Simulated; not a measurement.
# Ta_Al in AlN (F-43m), charge +1, part 2 of 2

Aim: the structure, spin and electronic states of Ta_Al in AlN (F-43m) with charge +1. The model is a cell of 54 host atoms with 1 Al taken out and 1 Ta put in.

Plane-wave PAW DFT, r2SCAN; relaxation and single points of a defect supercell at fixed charge in a uniform background.

So far: The starting structure; Geometry, r2SCAN.

## Step 3: Levels and charges at this geometry

Level of this step: plane-wave PAW DFT, r2SCAN; single point of a charged defect supercell on the structure relaxed with r2SCAN; PAW set soft_1.

The relaxed structure is kept and the sampling changed to a 2×2×2 shifted mesh. This run also reports how far each state near the gap is spread, and the spin density at the nuclei.

The sampling is now a 2×2×2 shifted mesh.

Contents of qp1_M1.point/input.yaml:

```yaml
crystal:
  checkpoint: "../qp1_M1.relax.run"
  host: checkpoint
total_charge: 1
basis:
  ecutwfc: 500
  xc_grid: 2
hamiltonian:
  xc: r2scan
  pseudopotentials: { kind: paw, paw: { folder: soft_1 } }
kpoints:
  mp_grid: { grid: [2, 2, 2], shift: [0.5, 0.5, 0.5] }
magnetization:
  spin_polarized: true
  initial_magnetization: 1
  spin_locking: { lock_magnetization: hard }
scf:
  occupations: { method: fermi_dirac, width: 0.01 }
  max_iter: 60
output:
  forces: true
  eigenvalues: true
  charged_corrections:
    epsilon: 4.64
    static_epsilon: 8.51
    defect_position: [0.333333, 0.666667, 0.666667]
  eigenstates: { localisation: true }
  populations: true
  efg: {}
checkpoint:
  read: "../qp1_M1.relax.run"
  write: "../qp1_M1.point.run"
  compress: false
  write_wavefunctions: false
  write_every: 100000
```

Started as:

```sh
dft run input.yaml --threads 4 --pin off --max-ram 7536MiB --backend cpu --events-out ev --progress --plain --runs-dir out
```

Numbers of over 12 decimals in the logs are rounded to 6 here.

The log of the run:

```text
[...]
crystal.checkpoint: the structure is that of <dir>, a `relax` run, at its step 7: its result, under r2scan at a charge of 1 e; 54 atoms read, 0 with a starting moment; crystal.structure_sha256 for this input is
Ta: output.efg is read without spin–orbit coupling, which moves field gradients at and beside such atoms by some per cent and up to a factor of two; PAW files take it under magnetization.noncollinear and magnetization.spin_orbit
[...]
Crystal: 54 atoms, lattice volume = 563.102 Å³
Basis set: ecut = 500 eV, 14331 PW (Γ), exchange–correlation on 144×144×144 points (8 copies of the dense FFT grid, shifted against one another)
Bands: 167, of which v1, the nominal top of the filled ones, is band 113 counted from 1 (112 counted from 0)
Symmetry: 1 space group operations
[...]
k-points: 4 of 8 (time reversal used)
[...]
Stability of the state it starts from, as read at its close in the collinear treatment: not read, because the mixer in use, unlike msr1, does not test its closes by its own steps (another_mixer); its run was given moments
Starting moments: Σ|m| = 1 μB on 54 of 54 sites; this step starts from the density that it was given
[...]
SCF iter  11: F=-34478.772495 eV  HF=-34478.772495 eV  |F-HF|=7.28e-11  |Δ(HF+E_count)|=   8.33e-9  Δρ=1.22e-6 (↑1.22e-6 ↓9.07e-7)  dr2=2.50e-8  dr2_τ=1.56e-10  dr2_m=2.97e-10  M=1.000 μB ∫|m|=1.128 μB  ethr=1.43e-11  ⟨swp⟩=3.0  Hψ=2900  notcnv=0
SCF 1 converged in 11 iterations: F = -34478.772495 eV  dr2 = 2.50e-8
[...]
this state was not tested for a lower state beside it, because the mixer in use, unlike msr1, does not test its closes by its own steps (another_mixer; see scf.mixing.algorithm and scf.lower_state_search)
SCF converged after 11 iterations
Magnetization: 1.0000 μB (113.0000 up, 112.0000 down)
Absolute magnetization: 1.1318 μB (∫|ρ↑−ρ↓|, with the PAW one-centre terms)
[...]
Per-site moments (μB) at R_I (Å): [(0.000236843, 0.776945), (8.288349881739437e-5, 0.777523), (0.000263247, 0.778202), [... 51 left out ...]
Free energy (F): -34478.772495 eV
[...]
Internal energy: -34478.772495 eV  (E = F + TS)
E sigma→0 (E₀):  -34478.772495 eV
Fermi energy:    10.754852 (↑ 10.754852, ↓ 9.054400) eV
[...]
--- Forces (eV/Å), atoms counted from 1 ---
  atom   1  Al     0.04970453     0.03006432     0.03213334
  atom   2  N     -0.03251371    -0.03513328    -0.02701869
  [... 15 atoms left out ...]
  atom  18  N     -0.04358915    -0.06858003    -0.07607687
  [... 2 atoms left out ...]
  atom  21  Al    -0.00687656     0.02153586     0.01999951
  [... 3 atoms left out ...]
  atom  25  Al    -0.01562393     0.03118831     0.01264105
  [... 4 atoms left out ...]
  atom  30  N     -0.05326956    -0.04183851    -0.14378620
  [... 2 atoms left out ...]
  atom  33  Al     0.08499845     0.05843865     0.04527766
  atom  34  N     -0.05370612    -0.14432519    -0.04369478
  atom  35  Ta     0.07623938     0.19752184     0.21659257
  atom  36  N     -0.01020032    -0.05918485    -0.06937248
  [... 10 atoms left out ...]
  atom  47  Al     0.04094952     0.02209505     0.01745051
  [... 3 atoms left out ...]
  atom  51  Al     0.03825594     0.01840495     0.01908927
  [... 3 atoms left out ...]
  max |Σ_I F_I| component: 9.18e-3 eV/Å
--- PAW observables at the nuclei: V_zz in 10²¹ V/m², potentials from the cell's mean, atoms counted from 1 ---
  [... 34 lines on atoms farther from the defect left out ...]
  atom  18  N  V_zz =    -2.242680   η = 0.2004   by run symmetry: allowed
            electrostatic potential = -516.484248 V   contact ρ = 1412.080780 e/Å³   contact ρ_s (e/Å³): all electrons -0.017412, valence -0.040077
  [... 4 lines on atoms farther from the defect left out ...]
  atom  21  Al V_zz =    +0.885682   η = 0.3921   by run symmetry: allowed
[...]
atom  25  Al V_zz =    +0.889649   η = 0.3912   by run symmetry: allowed
[...]
atom  30  N  V_zz =    -0.955295   η = 0.2562   by run symmetry: allowed
[...]
atom  33  Al V_zz =    +0.870081   η = 0.5011   by run symmetry: allowed
[...]
atom  34  N  V_zz =    -0.957225   η = 0.2559   by run symmetry: allowed
[...]
atom  35  Ta V_zz =   +17.757595   η = 0.9011   by run symmetry: allowed
[...]
atom  36  N  V_zz =    -2.039187   η = 0.2722   by run symmetry: allowed
[...]
atom  47  Al V_zz =    +0.685469   η = 0.7604   by run symmetry: allowed
[...]
atom  51  Al V_zz =    +0.678293   η = 0.7556   by run symmetry: allowed
[...]
--- Charged-cell corrections in eV (Makov–Payne, q = +1.000 e, ε = 4.640 of the electrons, 8.510 with the ions) ---
[...]
E_corr1          = +0.542727  (monopole, q²α_M/2εL)
  F Makov-Payne    = n/a  (the rows are of the electrons' constant alone; dft place-levels tells what screens the charge)
[...]
--- Band table (eV; the first three rows and the last of 8) ---
[...]
[... further k-points left out ...]
--- Löwdin populations: 54 sites ---
  site symbol       q [e]    m [muB]
     0     Al      1.8773     0.0015
     1      N      6.0407     0.0001
  [... 15 atoms left out ...]
    17      N      5.8791    -0.0171
  [... 2 atoms left out ...]
    20     Al      1.9002     0.0166
  [... 3 atoms left out ...]
    24     Al      1.9002     0.0159
  [... 4 atoms left out ...]
    29      N      5.9161     0.0460
  [... 2 atoms left out ...]
    32     Al      1.8890     0.0113
    33      N      5.9155     0.0457
    34     Ta     11.7152     0.6443
    35      N      5.8829    -0.0162
  [... 10 atoms left out ...]
    46     Al      1.8893     0.0113
  [... 3 atoms left out ...]
    50     Al      1.8894     0.0113
  [... 3 atoms left out ...]
  spilling = 0.007669 (of n_electrons = 225.000000)
```

It took 2.1 min on 4 threads of Arm Neoverse V1, shared host; peak memory 3 GiB; 8.3 min of CPU time.

Under r2SCAN at a 2×2×2 shifted mesh the largest force component on this structure is 0.22 eV/Å, so it isn't at rest in these settings.

States next to the filling edge at the first k-point, on the run's own zero (eigenstates.tsv). The participation number counts the atoms that a state is spread over, of 54; bands count from 0.

| spin | band | energy (eV) | occupation | participation | largest share on | share |
| --- | --- | --- | --- | --- | --- | --- |
| down | 106 | 6.726 | 1.00 | 24.3 | N20 | 0.11 |
| down | 107 | 6.734 | 1.00 | 29.3 | N2 | 0.06 |
| down | 108 | 6.804 | 1.00 | 32.4 | N38 | 0.06 |
| down | 109 | 6.811 | 1.00 | 32.5 | N38 | 0.05 |
| down | 110 | 7.037 | 1.00 | 26.9 | N44 | 0.07 |
| down | 111 | 7.040 | 1.00 | 26.0 | N2 | 0.07 |
| down | 112 | 11.431 | 0.00 | 7.6 | Ta35 | 0.33 |
| down | 113 | 11.564 | 0.00 | 5.0 | Ta35 | 0.43 |
| down | 114 | 11.789 | 0.00 | 13.8 | Ta35 | 0.23 |
| down | 115 | 11.951 | 0.00 | 7.2 | Ta35 | 0.34 |
| down | 116 | 12.085 | 0.00 | 7.7 | Ta35 | 0.33 |
| up | 107 | 6.726 | 1.00 | 29.5 | N2 | 0.06 |
| up | 108 | 6.796 | 1.00 | 31.2 | N38 | 0.06 |
| up | 109 | 6.802 | 1.00 | 32.4 | N38 | 0.05 |
| up | 110 | 7.031 | 1.00 | 26.2 | N44 | 0.08 |
| up | 111 | 7.033 | 1.00 | 25.5 | N2 | 0.07 |
| up | 112 | 10.342 | 1.00 | 4.6 | Ta35 | 0.44 |
| up | 113 | 11.293 | 0.00 | 5.2 | Ta35 | 0.42 |
| up | 114 | 11.565 | 0.00 | 5.7 | Ta35 | 0.39 |
| up | 115 | 11.618 | 0.00 | 10.1 | Ta35 | 0.28 |
| up | 116 | 11.807 | 0.00 | 9.1 | Ta35 | 0.30 |
| up | 117 | 12.321 | 0.00 | 49.4 | Ta35 | 0.03 |

Under r2SCAN at the first k-point of a 2×2×2 shifted mesh, the highest filled state is spin up, spread over 5 of 54 atoms, and the lowest empty one, 0.95 eV above it, is spin up, spread over 5 of 54 atoms.

Löwdin populations of the atoms near the centre, and their excess over far atoms of the same element, which can also hold differences between inequivalent host sites (the log counts sites from 0):

| atom | distance from the centre (Å) | electrons | excess |
| --- | --- | --- | --- |
| Ta35 | 0.17 | 11.715 | - |
| N34 | 1.93 | 5.915 | -0.127 |
| N30 | 1.94 | 5.916 | -0.127 |
| N36 | 2.01 | 5.883 | -0.160 |
| N18 | 2.04 | 5.879 | -0.164 |
| Al21 | 3.09 | 1.900 | 0.023 |
| Al25 | 3.09 | 1.900 | 0.023 |
| Al51 | 3.12 | 1.889 | 0.012 |

The largest moments in the atoms' spheres: Ta35 0.22, N34 0.04, N30 0.04, N18 -0.01, N36 -0.01, N4 0.01 μB.

Isotropic hyperfine couplings from the contact spin densities (Fermi contact term with core polarisation, no dipolar part), the largest:

| atom | isotope | distance from the centre (Å) | contact spin density (e/Å³) | A (MHz) |
| --- | --- | --- | --- | --- |
| Ta35 | 181Ta | 0.17 | 2.39 | 191.7 |
| Al25 | 27Al | 3.09 | 0.0809 | 14.0 |
| Al21 | 27Al | 3.09 | 0.0805 | 13.9 |
| Al47 | 27Al | 3.12 | 0.0663 | 11.5 |
| Al51 | 27Al | 3.12 | 0.0663 | 11.5 |
| Al33 | 27Al | 3.12 | 0.0603 | 10.4 |
| Al29 | 27Al | 3.12 | 0.0599 | 10.4 |
| N30 | 14N | 1.94 | 0.142 | 6.8 |
| N34 | 14N | 1.93 | 0.140 | 6.7 |
| Al9 | 27Al | 5.34 | 0.0335 | 5.8 |

From the caveats of place-levels on the r2SCAN run of this state at a 2×2×2 shifted mesh, each cut to its opening words:

- charge +1 (1 μB): it parts from the run at its places by a charge that spreads by about 1.5 Å along one vector (1.3 Å or more is wide), by the spins about the atoms, where the [...]
- charge +1 (1 μB): flagged: stability check not made

## Step 4: Outcome

* charge: +1
* total moment: 1.00 μB, locked in the input
* energy gained in the first finished relaxation of this state as set up: 2.38 eV, from the randomly displaced start
* largest displacement from the ideal sites: 0.17 Å
* neighbours of Ta35: N 1.93, N 1.94, N 2.04, N 2.04, Al 3.04, Al 3.04, Al 3.05, Al 3.05, Al 3.09, Al 3.09 Å
* correction by place-levels, image charge and alignment (r2SCAN): 0.71 eV
* move of Ta35 off its site: 0.17 Å
* highest filled state at the first k-point: spin up, spread over 5 of 54 atoms
* lowest empty state at the first k-point: 0.95 eV above it, spin up, spread over 5 of 54 atoms

In words: At charge +1 the cell relaxes by 2.38 eV from its start (a figure that depends in part on that start) in its first finished relaxation; after the last one (r2SCAN) atoms stand up to 0.17 Å from the ideal sites; at the first k-point the highest filled state is spread over 5 of 54 atoms and the lowest empty one lies 0.95 eV above it. place-levels (r2SCAN) holds charge +1 at 1 μB, and puts (+2/+1) at 3.01 eV and (+1/0) at 3.64 eV above the valence top, with a gap of 3.92 eV. The energy fell by 2.384 eV from the randomly displaced start; against the sites as typed, Ta35 ends farthest off, by 0.17 Å, once the mean shift is taken out. Against a neutral run at the same places, place-levels reads the difference in charge as wide (1.47 Å where it is widest against the cell, wide from 1.31 Å); the carrier so read can be that of either run. Limits: r2SCAN makes the gap too small and tends to spread out bound carriers; spin–orbit coupling, which can matter with heavy atoms, is left out; force components of up to 0.22 eV/Å remain in a run at the final settings.

[Logs are printed without paths, hosts, clocks, repeated set-up lines and the standing remarks that a program may print on its own settings, such as how far it seeks lower states.]

[Hosts, paths, dates, database ids (printed as entryN), source tags and the programs' standing remarks are cut or masked in the printed files.]

[A defect's name tells the site on which it was built; relaxed atoms can leave that site.]

[For some hosts the program warned that the k-mesh of the response run may be too coarse for force constants and the static dielectric constant; such warnings are not shown here.]
